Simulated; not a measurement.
## Te_O in Al2O3 (R-3c), charge +1

One charge state (+1) of a substitutional impurity in Al2O3 (R-3c), run in a cell of 80 host atoms with 1 O taken out and 1 Te put in.

Method: plane-wave PAW DFT, PBEsol; relaxation and single points of a defect supercell at fixed charge in a uniform background.

**1. Starting point**

The cell holds 80 atoms: 32 Al, 47 O and 1 Te. Cell: a = 10.278 Å, b = 10.278 Å, c = 10.278 Å, α = 55.3°, β = 55.3°, γ = 55.3°. It derives from Al2O3 (space group R-3c). Nearest the centre at fractional (0.625, 0.278, 0.472): Te49 at 0.00 Å, Al2 at 1.86 Å, Al41 at 1.86 Å, Al53 at 1.97 Å, Al54 at 1.97 Å, O16 at 2.53 Å, O80 at 2.53 Å, O58 at 2.62 Å. The cell carries charge +1.

The host's dielectric constants go in as inputs: (3.29, 3.29, 3.26) for the electrons alone, (9.66, 9.66, 11.75) with the ions, from a response run on this crystal (DFPT, PBEsol) at that run's own cell.

The cell's shortest repeat is 9.5 Å.

The total moment is held at 1 μB.

**2. Relaxation, PBEsol**

Random displacements of about 0.05 Å break the site symmetry at the start, so that the relaxation can reach a distorted minimum if there is one. Forces are taken at one point at (¼, ¼, ¼). The cell holds 1 electron fewer than the neutral one, with a uniform background that keeps it neutral on the whole. The electron count is odd, so at least one spin is unpaired; this run locks the moment at 1 μB.

qp1_M1.relax/input.yaml

```yaml
crystal:
  lattice:
    - [4.77330533, 2.75586912, 8.67524507]
    - [-4.77330533, 2.75586912, 8.67524507]
    - [0.0, -5.51173823, 8.67524507]
  atoms:
    - { symbol: Al, position: [0.3239766, 0.3239766, 0.3239766] }
    - { symbol: Al, position: [0.4260234, 0.4260234, 0.4260234] }
    - { symbol: Al, position: [0.0739766, 0.0739766, 0.0739766] }
    - { symbol: Al, position: [0.1760234, 0.1760234, 0.1760234] }
    - { symbol: O, position: [0.22208415, 0.02791585, 0.375] }
    - { symbol: O, position: [0.47208415, 0.125, 0.27791585] }
    - { symbol: O, position: [0.02791585, 0.375, 0.22208415] }
    - { symbol: O, position: [0.375, 0.22208415, 0.02791585] }
    - { symbol: O, position: [0.125, 0.27791585, 0.47208415] }
    - { symbol: O, position: [0.27791585, 0.47208415, 0.125] }
    - { symbol: Al, position: [0.3239766, 0.3239766, 0.8239766] }
    - { symbol: Al, position: [0.4260234, 0.4260234, 0.9260234] }
    - { symbol: Al, position: [0.0739766, 0.0739766, 0.5739766] }
    - { symbol: Al, position: [0.1760234, 0.1760234, 0.6760234] }
    - { symbol: O, position: [0.22208415, 0.02791585, 0.875] }
    - { symbol: O, position: [0.47208415, 0.125, 0.77791585] }
    - { symbol: O, position: [0.02791585, 0.375, 0.72208415] }
    - { symbol: O, position: [0.375, 0.22208415, 0.52791585] }
    - { symbol: O, position: [0.125, 0.27791585, 0.97208415] }
    - { symbol: O, position: [0.27791585, 0.47208415, 0.625] }
    - { symbol: Al, position: [0.3239766, 0.8239766, 0.3239766] }
    - { symbol: Al, position: [0.4260234, 0.9260234, 0.4260234] }
    - { symbol: Al, position: [0.0739766, 0.5739766, 0.0739766] }
    - { symbol: Al, position: [0.1760234, 0.6760234, 0.1760234] }
    - { symbol: O, position: [0.22208415, 0.52791585, 0.375] }
    - { symbol: O, position: [0.47208415, 0.625, 0.27791585] }
    - { symbol: O, position: [0.02791585, 0.875, 0.22208415] }
    - { symbol: O, position: [0.375, 0.72208415, 0.02791585] }
    - { symbol: O, position: [0.125, 0.77791585, 0.47208415] }
    - { symbol: O, position: [0.27791585, 0.97208415, 0.125] }
    - { symbol: Al, position: [0.3239766, 0.8239766, 0.8239766] }
    - { symbol: Al, position: [0.4260234, 0.9260234, 0.9260234] }
    - { symbol: Al, position: [0.0739766, 0.5739766, 0.5739766] }
    - { symbol: Al, position: [0.1760234, 0.6760234, 0.6760234] }
    - { symbol: O, position: [0.22208415, 0.52791585, 0.875] }
    - { symbol: O, position: [0.47208415, 0.625, 0.77791585] }
    - { symbol: O, position: [0.02791585, 0.875, 0.72208415] }
    - { symbol: O, position: [0.375, 0.72208415, 0.52791585] }
    - { symbol: O, position: [0.125, 0.77791585, 0.97208415] }
    - { symbol: O, position: [0.27791585, 0.97208415, 0.625] }
    - { symbol: Al, position: [0.8239766, 0.3239766, 0.3239766] }
    - { symbol: Al, position: [0.9260234, 0.4260234, 0.4260234] }
    - { symbol: Al, position: [0.5739766, 0.0739766, 0.0739766] }
    - { symbol: Al, position: [0.6760234, 0.1760234, 0.1760234] }
    - { symbol: O, position: [0.72208415, 0.02791585, 0.375] }
    - { symbol: O, position: [0.97208415, 0.125, 0.27791585] }
    - { symbol: O, position: [0.52791585, 0.375, 0.22208415] }
    - { symbol: O, position: [0.875, 0.22208415, 0.02791585] }
    - { symbol: Te, position: [0.625, 0.27791585, 0.47208415] }
    - { symbol: O, position: [0.77791585, 0.47208415, 0.125] }
    - { symbol: Al, position: [0.8239766, 0.3239766, 0.8239766] }
    - { symbol: Al, position: [0.9260234, 0.4260234, 0.9260234] }
    - { symbol: Al, position: [0.5739766, 0.0739766, 0.5739766] }
    - { symbol: Al, position: [0.6760234, 0.1760234, 0.6760234] }
    - { symbol: O, position: [0.72208415, 0.02791585, 0.875] }
    - { symbol: O, position: [0.97208415, 0.125, 0.77791585] }
    - { symbol: O, position: [0.52791585, 0.375, 0.72208415] }
    - { symbol: O, position: [0.875, 0.22208415, 0.52791585] }
    - { symbol: O, position: [0.625, 0.27791585, 0.97208415] }
    - { symbol: O, position: [0.77791585, 0.47208415, 0.625] }
    - { symbol: Al, position: [0.8239766, 0.8239766, 0.3239766] }
    - { symbol: Al, position: [0.9260234, 0.9260234, 0.4260234] }
    - { symbol: Al, position: [0.5739766, 0.5739766, 0.0739766] }
    - { symbol: Al, position: [0.6760234, 0.6760234, 0.1760234] }
    - { symbol: O, position: [0.72208415, 0.52791585, 0.375] }
    - { symbol: O, position: [0.97208415, 0.625, 0.27791585] }
    - { symbol: O, position: [0.52791585, 0.875, 0.22208415] }
    - { symbol: O, position: [0.875, 0.72208415, 0.02791585] }
    - { symbol: O, position: [0.625, 0.77791585, 0.47208415] }
    - { symbol: O, position: [0.77791585, 0.97208415, 0.125] }
    - { symbol: Al, position: [0.8239766, 0.8239766, 0.8239766] }
    - { symbol: Al, position: [0.9260234, 0.9260234, 0.9260234] }
    - { symbol: Al, position: [0.5739766, 0.5739766, 0.5739766] }
    - { symbol: Al, position: [0.6760234, 0.6760234, 0.6760234] }
    - { symbol: O, position: [0.72208415, 0.52791585, 0.875] }
    - { symbol: O, position: [0.97208415, 0.625, 0.77791585] }
    - { symbol: O, position: [0.52791585, 0.875, 0.72208415] }
    - { symbol: O, position: [0.875, 0.72208415, 0.52791585] }
    - { symbol: O, position: [0.625, 0.77791585, 0.97208415] }
    - { symbol: O, position: [0.77791585, 0.97208415, 0.625] }
  host:
    repeats: [2, 2, 2]
    atoms:
      - { symbol: Al, position: [0.6479532, 0.6479532, 0.6479532] }
      - { symbol: Al, position: [0.8520468, 0.8520468, 0.8520468] }
      # ... 8 more atoms of the perfect host
total_charge: 1
basis:
  ecutwfc: 420
  xc_grid: 2
hamiltonian:
  xc: pbesol
  pseudopotentials: { kind: paw, paw: { folder: soft_1 }, xc_functional: pbe }
kpoints:
  mp_grid: { grid: [1, 1, 1], shift: [0.25, 0.25, 0.25] }
magnetization:
  spin_polarized: true
  initial_magnetization: 1
  spin_locking: { lock_magnetization: hard }
scf:
  occupations: { method: fixed }
  max_iter: 100
output:
  forces: true
  charged_corrections:
    epsilon: [3.29, 3.29, 3.26]
    static_epsilon: [9.66, 9.66, 11.75]
    defect_position: [0.625, 0.277916, 0.472084]
relax:
  f_tol: 0.02
  max_steps: 80
  random_displacement: { amplitude: 0.05, seed: 1571 }
checkpoint:
  write: "../qp1_M1.relax.run"
  compress: false
  write_wavefunctions: true
  write_every: 100000
```

The run is started by

```
> dft run input.yaml --threads 4 --pin off --max-ram 7536MiB --backend cpu --events-out ev --progress --plain --runs-dir out
```

Numbers of over 12 decimals in the logs are rounded to 6 here.

The log of the run:

```text
[... repeated set-up lines and file paths are left out, and long positions are rounded to six places ...]
Engine: dft, aarch64-unknown-linux-gnu
Pseudopotentials: kind: paw
Pseudopotential: Al, paw, valence charge 3, recommended cutoff 420 eV (normal), soft_1/Al.paw
Pseudopotential: O, paw, valence charge 6, recommended cutoff 420 eV (normal), soft_1/O.paw
Pseudopotential: Te, paw, valence charge 16, recommended cutoff 420 eV (normal), soft_1/Te.paw
Functional definition: PBEsol
  exchange = pbesol_x
  correlation = pbesol_c
Crystal: 80 atoms, lattice volume = 684.717 Å³
Basis set: ecut = 420 eV, 13355 PW (Γ), exchange–correlation on 144×144×144 points (8 copies of the dense FFT grid, shifted against one another)
Bands: 277, of which v1, the nominal top of the filled ones, is band 197 counted from 1 (196 counted from 0)
Symmetry: 1 space group operations
k-points: 1
Non-local potential: Al, projectors of the file, l = 0: 2, l = 1: 2, l = 2: 1
Non-local potential: O, projectors of the file, l = 0: 2, l = 1: 2, l = 2: 1
Non-local potential: Te, projectors of the file, l = 0: 2, l = 1: 2, l = 2: 2, l = 3: 1
PAW form: soft (Blöchl's): semilocal exchange-correlation on the pseudo side does not see the compensation charge
PAW frozen core: Al, regenerated for the run's functional, and the local potential with it (the file was generated under x = pbe(κ = 0.804, μ = 0.219515), c = pbe(β = 0.066725))
PAW frozen core: O, regenerated for the run's functional, and the local potential with it (the file was generated under x = pbe(κ = 0.804, μ = 0.219515), c = pbe(β = 0.066725))
PAW frozen core: Te, regenerated for the run's functional, and the local potential with it (the file was generated under x = pbe(κ = 0.804, μ = 0.219515), c = pbe(β = 0.066725))
PAW one-centre angular grid: Al, 110 points (default); XC on 64 Gauss nodes
PAW one-centre angular grid: O, 110 points (default); XC on 64 Gauss nodes
PAW one-centre angular grid: Te, 590 points (default); XC on 64 Gauss nodes
Initial density: superposition of atomic densities (chi_scale 0.1, normalization cell, long waves kept (reshape's long-wave potential 0.73 eV rms))
Starting moments: Σ|m| = 1 μB on 80 of 80 sites
Initial wavefunctions: pseudopotential atomic-orbital guess
Functional: x = pbesol(κ = 0.804, μ = 0.123457), c = pbesol(β = 0.046)
SCF iter   1: F=—  HF=-50187.935024 eV  |F-HF|=—  |Δ(HF+E_count)|=         —  Δρ=5.87e-2 (↑5.87e-2 ↓5.87e-2)  dr2=1.10e2  dr2_m=2.66e-1  M=1.000 μB ∫|m|=1.017 μB  β_m=0.30  ethr=3.10e-3  ⟨swp⟩=8.0  Hψ=2120  notcnv=0  defer=156
preconditioner: auto → Resta (q_TF=auto, 2.487 Å⁻¹)  ε∞=3.4  [insulator: Δε(μ)=0.127 eV  Ē_g=17.994 eV  n_scr=174 (ndim 8)  ℏωp=27.8 eV  f_vac=0.000  ε∞_Penn≈3.4]
spin=Collinear: Resta preconditioning applied to the charge; magnetization (m = ρ↑ − ρ↓) channel mixes plain (no charge-response kernel on spin).
SCF iter   2: F=—  HF=-50164.846658 eV  |F-HF|=—  |Δ(HF+E_count)|=    2.31e1  Δρ=3.07e-2 (↑3.06e-2 ↓3.07e-2)  dr2=3.66e1  dr2_m=7.47e-2  M=1.000 μB ∫|m|=1.027 μB  β_m=0.46  ethr=3.10e-3  ⟨swp⟩=4.0  Hψ=1002  notcnv=0  defer=150
SCF iter   3: F=—  HF=-50154.343592 eV  |F-HF|=—  |Δ(HF+E_count)|=    1.05e1  Δρ=2.43e-2 (↑1.30e-2 ↓2.43e-2)  dr2=8.98e0  dr2_m=4.60e-1  M=1.000 μB ∫|m|=1.101 μB  β_m=0.46  ethr=3.10e-3  ⟨swp⟩=4.0  Hψ=1411  notcnv=0  defer=154
SCF iter   4: F=—  HF=-50153.849271 eV  |F-HF|=—  |Δ(HF+E_count)|=   4.94e-1  Δρ=1.25e-2 (↑7.50e-3 ↓1.25e-2)  dr2=2.22e0  dr2_m=1.60e-1  M=1.000 μB ∫|m|=1.146 μB  β_m=0.47  ethr=2.28e-3  ⟨swp⟩=2.5  Hψ=692  notcnv=0  defer=157
SCF iter   5: F=—  HF=-50153.521612 eV  |F-HF|=—  |Δ(HF+E_count)|=   3.28e-1  Δρ=6.82e-3 (↑4.52e-3 ↓6.82e-3)  dr2=6.64e-1  dr2_m=6.88e-2  M=1.000 μB ∫|m|=1.115 μB  β_m=0.66  ethr=5.65e-4  ⟨swp⟩=3.0  Hψ=691  notcnv=0  defer=157
SCF iter   6: F=—  HF=-50153.449329 eV  |F-HF|=—  |Δ(HF+E_count)|=   7.23e-2  Δρ=3.54e-3 (↑1.41e-3 ↓3.54e-3)  dr2=1.76e-1  dr2_m=1.25e-2  M=1.000 μB ∫|m|=1.091 μB  β_m=0.62  ethr=1.69e-4  ⟨swp⟩=3.0  Hψ=834  notcnv=0  defer=157
SCF iter   7: F=—  HF=-50153.419490 eV  |F-HF|=—  |Δ(HF+E_count)|=   2.98e-2  Δρ=1.38e-3 (↑5.15e-4 ↓1.38e-3)  dr2=2.53e-2  dr2_m=2.99e-3  M=1.000 μB ∫|m|=1.083 μB  β_m=0.65  ethr=4.48e-5  ⟨swp⟩=3.5  Hψ=717  notcnv=0  defer=157
SCF iter   8: F=—  HF=-50153.416033 eV  |F-HF|=—  |Δ(HF+E_count)|=   3.46e-3  Δρ=8.53e-4 (↑3.24e-4 ↓8.53e-4)  dr2=9.86e-3  dr2_m=1.10e-3  M=1.000 μB ∫|m|=1.079 μB  β_m=0.62  ethr=6.44e-6  ⟨swp⟩=2.5  Hψ=648  notcnv=0  defer=157
SCF iter   9: F=—  HF=-50153.414709 eV  |F-HF|=—  |Δ(HF+E_count)|=   1.32e-3  Δρ=3.36e-4 (↑8.33e-5 ↓3.36e-4)  dr2=1.49e-3  dr2_m=1.90e-4  M=1.000 μB ∫|m|=1.078 μB  β_m=0.64  ethr=2.51e-6  ⟨swp⟩=2.0  Hψ=715  notcnv=0  defer=157
SCF iter  10: F=—  HF=-50153.414347 eV  |F-HF|=—  |Δ(HF+E_count)|=   3.62e-4  Δρ=9.77e-5 (↑5.24e-5 ↓9.77e-5)  dr2=1.47e-4  dr2_m=1.55e-5  M=1.000 μB ∫|m|=1.077 μB  β_m=0.69  ethr=3.80e-7  ⟨swp⟩=2.0  Hψ=701  notcnv=0  defer=157
SCF iter  11: F=—  HF=-50153.414316 eV  |F-HF|=—  |Δ(HF+E_count)|=   3.08e-5  Δρ=3.58e-5 (↑2.50e-5 ↓3.58e-5)  dr2=2.01e-5  dr2_m=1.10e-6  M=1.000 μB ∫|m|=1.077 μB  β_m=0.68  ethr=3.75e-8  ⟨swp⟩=2.0  Hψ=753  notcnv=0  defer=157
[...]
relax step   9: F+E_penalty+E_count = -50170.66401372 eV  Δ(F+E_penalty+E_count) = -9.667e-2 eV  max|allowed force component| = 6.044e-1 eV/Å  Δτ_max = 0.2000 Å  (7 SCF iters, dr2 threshold 7.32e-5 eV, accepted)
relax step  10: F+E_penalty+E_count = -50170.76258153 eV  Δ(F+E_penalty+E_count) = -9.857e-2 eV  max|allowed force component| = 4.173e-1 eV/Å  Δτ_max = 0.1958 Å  (6 SCF iters, dr2 threshold 1.00e-4 eV, accepted)
relax step  11: F+E_penalty+E_count = -50170.81567542 eV  Δ(F+E_penalty+E_count) = -5.309e-2 eV  max|allowed force component| = 1.722e-1 eV/Å  Δτ_max = 0.0534 Å  (5 SCF iters, dr2 threshold 8.30e-5 eV, accepted)
relax step  12: F+E_penalty+E_count = -50170.82244064 eV  Δ(F+E_penalty+E_count) = -6.765e-3 eV  max|allowed force component| = 1.704e-1 eV/Å  Δτ_max = 0.0162 Å  (6 SCF iters, dr2 threshold 5.05e-6 eV, accepted)
relax step  13: F+E_penalty+E_count = -50170.82716324 eV  Δ(F+E_penalty+E_count) = -4.723e-3 eV  max|allowed force component| = 3.860e-2 eV/Å  Δτ_max = 0.0132 Å  (5 SCF iters, dr2 threshold 4.95e-6 eV, accepted)
[...]
relax step  14: F+E_penalty+E_count = -50170.82751044 eV  Δ(F+E_penalty+E_count) = -3.472e-4 eV  max|allowed force component| = 1.126e-2 eV/Å  Δτ_max = 0.0063 Å  (7 SCF iters, accepted)
NSCF: frozen V_eff on 1 k-points
the band table was solved once a step of the walk had ended and its energy, with any forces and stress, was formed, with the checks that follow a solve (2850 applications of the Hamiltonian). They found nothing against the state; [...]
SCF converged after 7 iterations
Stability checked in part: among states of this total moment the steps that led to this state did not find it unstable. No probe was made; neither looks for a lower state of another moment (fixed_total_moment; see scf.lower_state_search)
Magnetization: 1.0000 μB (197.0000 up, 196.0000 down)
Absolute magnetization: 1.0809 μB (∫|ρ↑−ρ↓|, with the PAW one-centre terms)
Spin contamination: 0.0017 ħ² per cell (⟨S²⟩ above its minimum at these occupations)
Per-site moments (μB) at R_I (Å): [(6.0096971854837324e-5, 0.751661), (-0.000870181, 0.731694), (-5.88841183959914e-6, 0.751583), [... 77 left out ...]
Free energy (F): -50170.827510 eV
Harris-Foulkes:  -50170.827510 eV  (|F-HF|=1.60e-10)
Internal energy: -50170.827510 eV  (E = F + TS)
E sigma→0 (E₀):  -50170.827510 eV
Fermi energy:    10.555191 (↑ 10.555191, ↓ 10.096604) eV
--- Per-component energies (eV) ---
  E_band       = 376.661335
  E_kinetic    = 9122.772220
  E_local      = -16641.363774  (includes V_loc(G=0)·N_el)
  E_nonlocal   = 2854.660426
  E_hartree    = 6529.822576
  E_xc         = -4733.839025
  E_vxc        = -5429.134222  (∫ρ·V_xc dr)
  E_paw        = -26623.654767  (= ΣΔE_a)
  E_vpaw       = -2589.955661  (= ΣTr[D̂ρ^β])
  E_aug_tail   = 0.037313  (compensation charges beyond the density's cutoff)
  E_ewald      = -20681.908273
  E_core_change = 2.645793  (= ΣΔE_core)
  E_smearing   = -0.000000  (= −TS)
  E_closure    = 0.000000  (closes the sum)
  E_deformation_potential = 19.081951  (in the stress; not in F)
  Σ components = -50170.827510   (vs F -50170.827510, Δ=0.00e0)
--- Forces (eV/Å), atoms counted from 1 ---
  atom   1  Al     0.00093726     0.00076178     0.00178255
  atom   2  Al     0.00244175     0.00459970     0.00409299
  [... 13 atoms left out ...]
  atom  16  O      0.00043217     0.00065323    -0.00243425
  [... 1 atom left out ...]
  atom  18  O      0.00337143     0.00268815     0.00233925
  [... 22 atoms left out ...]
  atom  41  Al    -0.00332257     0.00419697     0.00222170
  [... 3 atoms left out ...]
  atom  45  O     -0.00723564     0.00127201     0.00718499
  [... 3 atoms left out ...]
  atom  49  Te    -0.01125747     0.00096532     0.00826439
  [... 3 atoms left out ...]
  atom  53  Al    -0.00000145    -0.00813476     0.00063962
  atom  54  Al     0.00160355     0.00456692     0.00279320
  [... 3 atoms left out ...]
  atom  58  O     -0.00092928    -0.00434238     0.00582840
  [... 21 atoms left out ...]
  atom  80  O     -0.00299906     0.00260234    -0.00329558
  max |Σ_I F_I| component: 2.85e-5 eV/Å
--- Charged-cell corrections in eV (Makov–Payne, q = +1.000 e, ε = [9.660, 9.660, 11.750]) ---
  F (periodic)     = -50170.827510  (uncorrected; the corrections below are reported, never added to it)
  E_corr1          = +0.228800  (monopole, q²α_M/2ε̄L, of the cell on which ε is isotropic)
  F Makov-Payne    = -50170.598711  (F + E_corr1; no measured alignment; for a localised charge, not one spread in a band: unchecked)
  no potential alignment in this run, which stands beside a crystal: run the host's input off dft write-host-input, and read the two finished runs by dft place-levels (neither reads a slab, a wire or a sheet, whose cell leaves a vacuum)
--- Band table (eV) ---
  k-point 0 ↑: bands = ["-25.6690", "-25.5990", "-25.5737", "-25.4142", [... 269 left out ...] "20.9313", "20.9729", "20.9979", "21.0878"]
  k-point 0 ↓: bands = ["-25.5486", "-25.4984", "-25.4786", "-25.3824", [... 269 left out ...] "20.9396", "20.9860", "21.0127", "21.1035"]
--- Relaxed structure (14 steps of the walk, 13 accepted, 0 SCFs on fresh bases) ---
  F+E_penalty+E_count = -50170.82751044 eV   max|allowed force component| = 1.126e-2 eV/Å
  atoms:
    - { symbol: Al, position: [0.320838, 0.318634, 0.324383] }
    - { symbol: Al, position: [0.390077, 0.449880, 0.418290] }
    [... 13 atoms left out ...]
    - { symbol: O, position: [0.468464, 0.125276, 0.782280] }
    [... 1 atom left out ...]
    - { symbol: O, position: [0.371194, 0.223137, 0.528535] }
    [... 22 atoms left out ...]
    - { symbol: Al, position: [0.913725, 0.322940, 0.195184] }
    [... 3 atoms left out ...]
    - { symbol: O, position: [0.719488, 0.030813, 0.381039] }
    [... 3 atoms left out ...]
    - { symbol: Te, position: [0.659064, 0.316268, 0.433696] }
    [... 3 atoms left out ...]
    - { symbol: Al, position: [0.564474, 0.062898, 0.588439] }
    - { symbol: Al, position: [0.689432, 0.161932, 0.702090] }
    [... 3 atoms left out ...]
    - { symbol: O, position: [0.881889, 0.212015, 0.560608] }
    [... 21 atoms left out ...]
    - { symbol: O, position: [0.778293, 0.964375, 0.634592] }
```

Run time: 4.2 min. Hardware: 4 threads of Arm Neoverse V1, shared host; peak memory 2.3 GiB.

Relaxation path:

| step | energy less that of the first step (eV) | largest force component (eV/Å) |
| --- | --- | --- |
| 1 | 0.0000 | 18.8198 |
| 2 | -11.2134 | 9.2959 |
| 3 | -16.2118 | 2.9856 |
| 4 | -17.0338 | 0.4715 |
| 5 | -16.7662 | 0.9569 |
| 6 | -17.0767 | 0.2480 |
| 7 | -17.0975 | 0.1532 |
| 8 | -17.1530 | 0.4379 |
| 9 | -17.2497 | 0.6044 |
| 10 | -17.3483 | 0.4173 |
| 11 | -17.4014 | 0.1722 |
| 12 | -17.4081 | 0.1704 |
| 13 | -17.4128 | 0.0386 |
| 14 | -17.4132 | 0.0113 |

Relaxation step 5 was tried and not accepted.

The atoms that moved most (Å, from the sites as typed, ahead of the random displacement, the mean shift of all atoms taken out):

| atom | dx | dy | dz | length |
| --- | --- | --- | --- | --- |
| Al41 | 0.425 | 0.960 | -0.351 | 1.107 |
| Te49 | -0.029 | 0.417 | 0.292 | 0.510 |
| Al2 | -0.294 | 0.015 | -0.176 | 0.343 |
| O50 | -0.121 | 0.310 | -0.047 | 0.336 |
| O58 | 0.072 | -0.183 | 0.252 | 0.320 |
| Al54 | 0.122 | -0.140 | 0.217 | 0.285 |
| Al4 | 0.229 | -0.017 | 0.101 | 0.251 |
| O46 | 0.238 | 0.025 | 0.006 | 0.239 |

The largest force component ends at 0.0113 eV/Å, within the tolerance of 0.02 eV/Å. The energy fell by 17.41 eV, counted from the randomly displaced start.

Neighbours of Te49 at the end:

| atom | distance (Å) |
| --- | --- |
| Al2 | 2.342 |
| Al41 | 2.362 |
| Al54 | 2.380 |
| O65 | 2.404 |
| Al53 | 2.582 |
| O58 | 2.667 |
| O26 | 2.790 |
| O50 | 2.798 |
| O57 | 2.832 |

[end of part 1 of 2]

[Logs are printed without paths, hosts, clocks, repeated set-up lines and the standing remarks that a program may print on its own settings, such as how far it seeks lower states.]

[Hosts, paths, dates, database ids (printed as entryN), source tags and the programs' standing remarks are cut or masked in the printed files.]

[A defect's name tells the site on which it was built; relaxed atoms can leave that site.]

[For some hosts the program warned that the k-mesh of the response run may be too coarse for force constants and the static dielectric constant; such warnings are not shown here.]
